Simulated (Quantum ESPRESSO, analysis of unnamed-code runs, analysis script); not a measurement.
Records of electronic-structure calculations.

**N_i in AlN (P6_3mc): levels at two cutoffs (Quantum ESPRESSO)**

The cell holds 73 atoms: 36 Al and 37 N. Cell: a = 9.345 Å, b = 9.345 Å, c = 9.978 Å, α = 90.0°, β = 90.0°, γ = 120.0°. It derives from AlN (space group P6_3mc). Nearest the centre at fractional (0.768, 0.717, 0.095): N73 at 1.13 Å, Al70 at 1.83 Å, Al62 at 1.87 Å, N71 at 1.89 Å, N68 at 1.93 Å, Al65 at 1.94 Å, N60 at 2.35 Å, Al38 at 2.78 Å.

| Property | Result |
| --- | --- |
| method | Quantum ESPRESSO plane-wave DFT, PBEsol, GBRV 1.5 PBEsol potentials; relaxation of all atoms of a defect supercell (and 2 further levels or steps) |
| program | Quantum ESPRESSO 7.5 and analysis script |
| settings of one run | k points one point (1/4, 1/4, 1/4), cutoff 544.228 eV, 151 bands, potential files Al: al_pbesol_v1.uspp.F.UPF, N: n_pbesol_v1.2.uspp.F.UPF, valence Al: 3.0, N: 5.0 e, potential kinds Al: us, N: us, pp set GBRV 1.5 PBEsol, ecut scale 0.9, twin task dl-64c7ef6c66615a96, cell from relaxed with Quantum ESPRESSO at this level in an earlier run |
| cost | 12 runs, 87 min in all on 4 MPI ranks of Arm Neoverse V1, shared host (the runs of this entry) |
| notes | The program’s warnings: the system is metallic, specify occupations. Of the steps between neighbouring charges, (−1/−2) (4.99 eV) lies outside the gap. Where such a step puts a carrier into a host band, it costs more at these k-points than at the band edge (no band-filling term is applied), and its value means little; where the carrier stays bound, the too small gap or a large relaxation puts the step outside. At charge +1 filled and empty levels lie within 0.3 eV and only the state without spin was run, so a spin-aligned state could be lower. Limits: one k-point off the zone centre stands for the whole zone; PBEsol makes the gap too small and tends to spread out bound carriers. |
| difference in the gap | 0.037 eV |
| largest difference in a level | 0.035 eV |
| largest difference in a formation energy | 0.077 eV |

The corrected levels differ by at most 0.035 eV, at (−1/−2), the gaps by 0.037 eV and the formation energies by 0.077 eV. The cutoff of 27 Ry gives (+1/0) at 0.87 and (0/−1) at 1.99 eV above the valence top, in a gap of 4.04 eV (charges −3 to +1 were run).

[Hosts, paths, dates, database ids (printed as entryN), source tags and the programs' standing remarks are cut or masked in the printed files.]
